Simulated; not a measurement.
# GaAs (F-43m): stress along the axis against strain, fitted and tested on a withheld row

System: GaAs (F-43m), 1 Ga and 1 As in the cell. From the study “GaAs (F-43m): modes against uniaxial strain along [110]”.

Method: DFT PBE, scalar-relativistic, plane waves, PAW; PAW set soft_1. Settings shared by all rows: cutoff 420 eV, 12×12×12 k-mesh, Gaussian occupations, smearing width 0.02 eV. Only the zone centre was solved, so an instability at another wavevector cannot show here.

Stress is positive in compression; energies are extrapolated to zero smearing, and E0 is that at rest; the edges not held and the atoms are relaxed in each cell; all runs use 12×12×12 k points and Gaussian smearing of 0.02 eV.

Results; the value marked ? is withheld:

| strain (%) | stress along the axis (GPa) |
| --- | --- |
| -4 | 4.641 |
| -3 | 3.392 |
| -2 | ? |
| -1 | 1.073 |
| 0 | 0.001 |
| 1 | -1.010 |
| 2 | -1.954 |
| 3 | -2.853 |
| 4 | -3.703 |

Fit the rows given and predict the stress along the axis at strain = -2 %.

**Law.** Hooke's law makes the stress proportional to the strain at first, and higher-order elasticity bends the line, so a cubic is fitted; stress is positive in compression. In symbols, σ = c0 + c1 x + c2 x² + c3 x³, x in %, with stress along the axis in GPa.

**Fit.** Least squares on 8 rows gives c0 = 0.003768, c1 = -1.03807, c2 = 0.029204 and c3 = -3.0544e-4.

| strain (%) | computed | fit | computed − fit |
| --- | --- | --- | --- |
| -4 | 4.641 | 4.6429 | -0.0019 |
| -3 | 3.392 | 3.3891 | 0.0029 |
| -1 | 1.073 | 1.0713 | 0.0017 |
| 0 | 0.001 | 0.0038 | -0.0028 |
| 1 | -1.010 | -1.0054 | -0.0046 |
| 2 | -1.954 | -1.9580 | 0.0040 |
| 3 | -2.853 | -2.8559 | 0.0029 |
| 4 | -3.703 | -3.7008 | -0.0022 |

The slope at zero strain gives a Young’s modulus of −100 c1 = 104 GPa along [110].

**Prediction.** At strain = -2 % the law predicts 2.1992 GPa. The computed value is 2.204 GPa, 0.0048 above the prediction (0.2 % of it). The row lies between fitted rows, so this is an interpolation. The miss is 1.6 times the rms residual of the fit, 0.0030.

Wall times in the study that this comes from, which may hold more runs than are used here (PBE, GaAs, 2 atoms, k-mesh 12×12×12, cutoff 420 eV), all on 4 threads of Arm Neoverse V2, shared host:

| run | runs | wall time |
| --- | --- | --- |
| cell relaxation | 10 | 3.1 to 21 s each |
| DFPT phonons | 9 | 11 to 50 s each |

[Hosts, paths, dates, database ids (printed as entryN), source tags and the programs' standing remarks are cut or masked in the printed files.]
